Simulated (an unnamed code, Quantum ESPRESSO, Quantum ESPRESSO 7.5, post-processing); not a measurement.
**Ca(100), 5 layers against a metal electrode**

How does the Fermi level of Ca(100), 5 layers move as charge is added against a counter-electrode?

Method: plane-wave DFT, PBEsol, GBRV ultrasoft pseudopotentials (geometry by the unnamed code with PAW datasets; geometry under PBE), in Quantum ESPRESSO 7.5.

**Measured values to reproduce.**

For Ca (polycrystalline sample, no single face), “Anisotropic work function of elemental crystals” (2019, arxiv:1902.07811) quotes earlier work: work function, loosely compared (polycrystalline sample, no single face) 2.87 eV.

Most raw output is cut from this account.

**1. The starting structure**

The cell holds 5 atoms: 5 Ca. Cell: a = 3.946 Å, b = 3.946 Å, c = 26.160 Å, α = 90.0°, β = 90.0°, γ = 90.0°. It derives from Ca. Vacuum lies along c.

**2. Relaxation with the unnamed code**

A relaxation in the unnamed code fixes the structure of this slab for the runs on it.

Input file input.yaml:

```yaml
crystal:
  lattice:
    - [3.945655839, 0.0, 0.0]
    - [0.0, 3.945655839, 0.0]
    - [0.0, 0.0, 26.16]
  atoms:
    - { symbol: Ca, position: [0.0, 0.0, 0.2866972477] }
    - { symbol: Ca, position: [0.5, 0.5, 0.3933486239] }
    - { symbol: Ca, position: [0.0, 0.0, 0.5] }
    - { symbol: Ca, position: [0.5, 0.5, 0.6066513761] }
    - { symbol: Ca, position: [0.0, 0.0, 0.7133027523] }
kpoints:
  mp_grid: { grid: [8, 8, 1] }
hamiltonian:
  xc: pbe
scf:
  occupations: { method: fermi_dirac, width: 0.1 }
  convergence: { dr2_threshold: 1.0e-08 }
efield:
  axis: 3
  dipole_correction: true
  ramp_position: 0.97
  ramp_width: 0.04
relax:
  f_tol: 0.01
  constraints: [{ sites: [0, 1, 2] }]
output:
  write_potential: true
  write_density: true
  volumetric_format: npy
```

Run with:

```
dft run input.yaml --threads 4 --pin off --max-ram 8192MiB --backend cpu --events-out ev --progress --plain --runs-dir out
```

Elapsed: 26 s, on 4 threads of Arm Neoverse N1, shared host; peak memory 0.72 GiB.

Relaxation path:

```tsv
step	energy less that of the first step (eV)	largest force component (eV/Å)
1	0.0000	0.1294
2	-0.0073	0.0755
3	-0.0108	0.0091
```

The atoms that moved most (Å):

```tsv
atom	dx	dy	dz	length
Ca5	0.000	0.000	-0.211	0.211
Ca4	0.000	0.000	-0.069	0.069
```

Final coordinates:

```xyz
5
Lattice="3.9457 0.0000 0.0000 0.0000 3.9457 0.0000 0.0000 0.0000 26.1600" Properties=species:S:1:pos:R:3
Ca    0.0000    0.0000    7.5000
Ca    1.9728    1.9728   10.2900
Ca    0.0000    0.0000   13.0800
Ca    1.9728    1.9728   15.8012
Ca    0.0000    0.0000   18.4491
```

The relaxation lowers the energy by 2 meV an atom. Held were the atoms numbered 1, 2 and 3; the forces quoted are those on the free ones.

Read from the output:

- free energy: -9083.5125 eV
- energy at zero smearing: -9083.4148 eV
- smearing term TS: 0.1953 eV
- Fermi energy: 1.332 eV
- symmetry operations: 8
- work function of the upper face: 2.766 eV
- work function of the lower face: 2.789 eV
- dipole along the normal: 0.001888 e·Å

**3. Self-consistent run: charge -0.0467 e**

ESM with bc3 puts vacuum below and a metal electrode at the cell's upper end, z = c/2, which holds the counter charge and sets the zero of potential. tot_charge counts missing electrons, so a negative value adds electrons. The energies and forces that the log prints for charged cells are not used here.

Level of this step: plane-wave DFT, PBEsol, GBRV ultrasoft pseudopotentials (Quantum ESPRESSO 7.5).

Input file q0.in:

```
&control
  prefix = 'q0'
  outdir = './out'
  pseudo_dir = './pseudo'
  calculation = 'scf'
  tprnfor = .true.
/
&system
  ibrav = 0
  nat = 5
  ntyp = 1
  ecutwfc = 40
  ecutrho = 200
  occupations = 'smearing'
  smearing = 'mv'
  degauss = 0.02
  assume_isolated = 'esm'
  esm_bc = 'bc3'
  tot_charge = -0.0467
/
&electrons
  conv_thr = 1e-08
  mixing_beta = 0.4
  electron_maxstep = 120
  mixing_mode = 'local-TF'
/
ATOMIC_SPECIES
  Ca  40.0780  ca_pbesol_v1.uspp.F.UPF
CELL_PARAMETERS angstrom
  3.94565583900000 0.00000000000000 0.00000000000000
  0.00000000000000 3.94565583900000 0.00000000000000
  0.00000000000000 0.00000000000000 26.16000000000000
ATOMIC_POSITIONS crystal
  Ca  0.000000000000 0.000000000000 -0.151932552594
  Ca  0.500000000000 0.500000000000 -0.045281176394
  Ca  0.000000000000 0.000000000000 0.061370199706
  Ca  0.500000000000 0.500000000000 0.165391754306
  Ca  -0.000000000000 0.000000000000 0.266611451677
K_POINTS automatic
  8 8 1 0 0 0
```

Run with:

```
OMP_NUM_THREADS=1 mpirun -n 4 pw.x -nk 4 -in q0.in > q0.out
```

This step gave:

- Fermi energy: -0.9485 eV
- vacuum line at the lower end of the cell, over the Fermi level: 2.828 eV
- slope of the potential above: -0.5387 eV/Å
- vacuum line at the upper end of the cell, over the Fermi level: 0.9495 eV

The potential energy, planar mean oscillates, so the rows of the table below give means over windows of 2.79 Å about each position, cut where the curve ends. Its maxima inside the range that stand out by 2 % of the span (Å: eV): -2.6: 0.892, 0.2: 0.821, 3.0: 0.626, 5.6: 0.490, 9.7: 2.47. Its minima: -4.0: -9.48, -1.2: -9.12, 1.6: -9.11, 4.3: -9.04, 7.0: -9.46.

Electrostatic potential energy of an electron; zero at the Fermi level. The potential energy, planar mean by z; means over each step:

z (Å), potential energy, planar mean (eV) and a bar from the least value:
```
   -11.62       2.83 ##############################
    -8.84       2.81 ##############################
    -6.05       1.65 ########################
    -3.26      -3.29 #
    -0.47      -3.13 #
     2.32      -3.26 #
     5.11      -3.44 
     7.90      -2.35 #####
    10.69       2.11 ###########################
```

The run needed 50 iterations to bring the estimated error under 1e-08 Ry.

Inside the slab this potential holds the local part of the pseudopotentials, which can be repulsive at the nuclei; only its value in the vacuum has a meaning of its own.

Gauss's law asks for a slope of 180.95 q/A = -0.543 eV/Å in the gap; the run gives -0.539.

**4. SCF with pw.x: charge -0.0234 e**

The charge is stepped; where the run before has converged, its density is the start.

q1.in is the input of step 3 with these lines changed:

```diff
@@ -1,3 +1,3 @@
 &control
-  prefix = 'q0'
+  prefix = 'q1'
   outdir = './out'
@@ -18,3 +18,3 @@
   esm_bc = 'bc3'
-  tot_charge = -0.0467
+  tot_charge = -0.0234
 /
@@ -25,2 +25,3 @@
   mixing_mode = 'local-TF'
+  startingpot = 'file'
 /
```

Run with:

```
cp -r out/q0.save out/q1.save
OMP_NUM_THREADS=1 mpirun -n 4 pw.x -nk 4 -in q1.in > q1.out
```

Read from the output:

| Property | Result |
| --- | --- |
| Fermi energy | -1.831 eV |
| vacuum line at the lower end of the cell, over the Fermi level | 2.823 eV |
| slope of the potential above | -0.2700 eV/Å |
| vacuum line at the upper end of the cell, over the Fermi level | 1.832 eV |

The electrode's potential over the Fermi level goes from 0.950 to 1.832 eV, the far face's from 2.828 to 2.823 eV.

**5. SCF with pw.x**

q2.in is the input of step 4 with these lines changed:

```diff
@@ -1,3 +1,3 @@
 &control
-  prefix = 'q1'
+  prefix = 'q2'
   outdir = './out'
@@ -18,3 +18,3 @@
   esm_bc = 'bc3'
-  tot_charge = -0.0234
+  tot_charge = 0.0
 /
```

Run with:

```
cp -r out/q1.save out/q2.save
OMP_NUM_THREADS=1 mpirun -n 4 pw.x -nk 4 -in q2.in > q2.out
```

Read from the output:

* Fermi energy: -2.796 eV
* vacuum line at the lower end of the cell, over the Fermi level: 2.814 eV
* slope of the potential above: 0.001072 eV/Å
* vacuum line at the upper end of the cell, over the Fermi level: 2.797 eV

The run needed 42 iterations to bring the estimated error under 1e-08 Ry.

The electrode's potential over the Fermi level goes from 1.832 to 2.797 eV, the far face's from 2.823 to 2.814 eV.

**6. Ground state: charge 0.0234 e**

q3.in is the input of step 5 with these lines changed:

```diff
@@ -1,3 +1,3 @@
 &control
-  prefix = 'q2'
+  prefix = 'q3'
   outdir = './out'
@@ -18,3 +18,3 @@
   esm_bc = 'bc3'
-  tot_charge = 0.0
+  tot_charge = 0.0234
 /
```

Run with:

```
cp -r out/q2.save out/q3.save
OMP_NUM_THREADS=1 mpirun -n 4 pw.x -nk 4 -in q3.in > q3.out
```

Read from the output:

| Item | Value |
| --- | --- |
| Fermi energy | -3.817 eV |
| vacuum line at the lower end of the cell, over the Fermi level | 2.821 eV |
| slope of the potential above | 0.2727 eV/Å |
| vacuum line at the upper end of the cell, over the Fermi level | 3.817 eV |

The electrode's potential over the Fermi level goes from 2.797 to 3.817 eV, the far face's from 2.814 to 2.821 eV.

**7. Self-consistent run: charge 0.0467 e**

q4.in is the input of step 6 with these lines changed:

```diff
@@ -1,3 +1,3 @@
 &control
-  prefix = 'q3'
+  prefix = 'q4'
   outdir = './out'
@@ -18,3 +18,3 @@
   esm_bc = 'bc3'
-  tot_charge = 0.0234
+  tot_charge = 0.0467
 /
```

Run with:

```
cp -r out/q3.save out/q4.save
OMP_NUM_THREADS=1 mpirun -n 4 pw.x -nk 4 -in q4.in > q4.out
```

Numbers from this step:

```
Fermi energy                                                   : -4.876 eV
vacuum line at the lower end of the cell, over the Fermi level : 2.822 eV
slope of the potential above                                   : 0.5435 eV/Å
vacuum line at the upper end of the cell, over the Fermi level : 4.876 eV
```

The electrode's potential over the Fermi level goes from 3.817 to 4.876 eV, the far face's from 2.821 to 2.822 eV.

**8. Self-consistent run: charge 0.0934 e**

q5.in is the input of step 7 with these lines changed:

```diff
@@ -1,3 +1,3 @@
 &control
-  prefix = 'q4'
+  prefix = 'q5'
   outdir = './out'
@@ -18,3 +18,3 @@
   esm_bc = 'bc3'
-  tot_charge = 0.0467
+  tot_charge = 0.0934
 /
```

Run with:

```
cp -r out/q4.save out/q5.save
OMP_NUM_THREADS=1 mpirun -n 4 pw.x -nk 4 -in q5.in > q5.out
```

Numbers from this step:

- Fermi energy: -7.105 eV
- vacuum line at the lower end of the cell, over the Fermi level: 2.821 eV
- slope of the potential above: 1.086 eV/Å
- vacuum line at the upper end of the cell, over the Fermi level: 7.105 eV

The electrode's potential over the Fermi level goes from 4.876 to 7.105 eV, the far face's from 2.822 to 2.821 eV.

Gauss's law asks for a slope of 180.95 q/A = 1.086 eV/Å in the gap; the run gives 1.086.

Each curve counts from the Fermi level of its own run.

The potential energy (potential at -0.0467 e) oscillates, so the rows of the table below give means over windows of 2.79 Å about each position, cut where the curve ends. Its maxima inside the range that stand out by 2 % of the span (Å: eV): -2.6: 0.892, 0.2: 0.821, 3.0: 0.626, 5.6: 0.490, 9.7: 2.47. Its minima: -4.0: -9.48, -1.2: -9.12, 1.6: -9.11, 4.3: -9.04, 7.0: -9.46.

The runs together. Table of potential energy by z; means over each step:

```tsv
z (Å)	potential at -0.0467 e (eV)	potential at -0.0234 e (eV)	potential at 0 e (eV)	potential at 0.0234 e (eV)	potential at 0.0467 e (eV)	potential at 0.0934 e (eV)
-11.62	2.83	2.82	2.81	2.82	2.82	2.82
-8.84	2.81	2.81	2.81	2.81	2.81	2.81
-6.05	1.65	1.65	1.64	1.65	1.65	1.65
-3.26	-3.29	-3.29	-3.29	-3.29	-3.29	-3.29
-0.47	-3.13	-3.13	-3.13	-3.13	-3.13	-3.12
2.32	-3.26	-3.26	-3.26	-3.26	-3.26	-3.26
5.11	-3.44	-3.43	-3.43	-3.42	-3.42	-3.41
7.90	-2.35	-2.36	-2.37	-2.38	-2.38	-2.37
10.69	2.11	2.39	2.73	3.12	3.55	4.50
```

**9. Potential against charge, and the capacitance**

Numbers from this step:

```
mean capacitance (straight-line fit) : 2.331 μF/cm²
effective gap ε₀/C                   : 3.798 Å
```

Electrode's potential less the Fermi level against charge of the slab:

```tsv
charge of the slab (1e13 e/cm²)	electrode's potential less the Fermi level (eV)
-3.00	0.950
-1.50	1.83
0.00	2.80
1.50	3.82
3.00	4.88
6.00	7.11
```

Differential capacitance against charge of the slab:

```tsv
charge of the slab (1e13 e/cm²)	differential capacitance (μF/cm²)
-2.25	2.72
-0.75	2.50
0.75	2.36
2.25	2.26
4.50	2.16
```

**10. Ground state: constant Fermi level -5.5 eV**

GC-SCF turns the question round: the Fermi level is set (gcscf_mu, against the electrode) and the charge is found.

mu0.in is the input of step 8 with these lines changed:

```diff
@@ -1,3 +1,3 @@
 &control
-  prefix = 'q5'
+  prefix = 'mu0'
   outdir = './out'
@@ -18,10 +18,14 @@
   esm_bc = 'bc3'
-  tot_charge = 0.0934
+  lgcscf = .true.
+  gcscf_mu = -5.5
+  gcscf_conv_thr = 0.001
 /
 &electrons
-  conv_thr = 1e-08
-  mixing_beta = 0.4
-  electron_maxstep = 120
-  mixing_mode = 'local-TF'
-  startingpot = 'file'
+  conv_thr = 1e-09
+  mixing_beta = 0.2
+  electron_maxstep = 160
+  mixing_mode = 'TF'
+  diagonalization = 'rmm-davidson'
+  diago_rmm_conv = .false.
+  diago_full_acc = .true.
 /
```

Run with:

```
OMP_NUM_THREADS=1 mpirun -n 4 pw.x -nk 4 -in mu0.in > mu0.out
```

Read from the output:

| Item | Value |
| --- | --- |
| Fermi energy | -5.500 eV |
| charge found by GC-SCF | 0.06009 e |
| vacuum line at the lower end of the cell, over the Fermi level | 2.816 eV |
| slope of the potential above | 0.6991 eV/Å |
| vacuum line at the upper end of the cell, over the Fermi level | 5.500 eV |

The potential energy, planar mean oscillates, so the rows of the table below give means over windows of 2.79 Å about each position, cut where the curve ends. Its maxima inside the range that stand out by 2 % of the span (Å: eV): -2.6: 0.888, 0.2: 0.824, 3.0: 0.637, 5.7: 0.508. Its minima: -4.0: -9.48, -1.2: -9.12, 1.6: -9.12, 4.3: -9.02, 7.0: -9.45.

Electrostatic potential energy of an electron; zero at the Fermi level. The potential energy, planar mean by z; means over each step:

z (Å), potential energy, planar mean (eV) and a bar from the least value:
```
   -11.62       2.82 ##########################
    -8.84       2.81 ##########################
    -6.05       1.65 #####################
    -3.26      -3.29 #
    -0.47      -3.13 #
     2.32      -3.26 #
     5.11      -3.42 
     7.90      -2.38 ####
    10.69       3.81 ##############################
```

Gauss's law asks for a slope of 180.95 q/A = 0.698 eV/Å in the gap; the run gives 0.699.

**11. SCF with pw.x: constant Fermi level -3.0 eV**

mu1.in is the input of step 10 with these lines changed:

```diff
@@ -1,3 +1,3 @@
 &control
-  prefix = 'mu0'
+  prefix = 'mu1'
   outdir = './out'
@@ -19,3 +19,3 @@
   lgcscf = .true.
-  gcscf_mu = -5.5
+  gcscf_mu = -3.0
   gcscf_conv_thr = 0.001
```

Run with:

```
OMP_NUM_THREADS=1 mpirun -n 4 pw.x -nk 4 -in mu1.in > mu1.out
```

Numbers from this step:

| Quantity | Value |
| --- | --- |
| Fermi energy | -3 eV |
| charge found by GC-SCF | 0.004755 e |
| vacuum line at the lower end of the cell, over the Fermi level | 2.828 eV |
| slope of the potential above | 0.05625 eV/Å |
| vacuum line at the upper end of the cell, over the Fermi level | 3.000 eV |

Gauss's law asks for a slope of 180.95 q/A = 0.055 eV/Å in the gap; the run gives 0.056.

[end of part 1 of 2]

[Logs are printed without paths, hosts, clocks, repeated set-up lines and the standing remarks that a program may print on its own settings, such as how far it seeks lower states.]

[Hosts, paths, dates, database ids (printed as entryN), source tags and the programs' standing remarks are cut or masked in the printed files.]

[Maps of the electrostatic potential energy from the unnamed code leave out the sawtooth potential of an applied field or a dipole correction, so their vacuum need not be flat; planar profiles and work functions include it.]
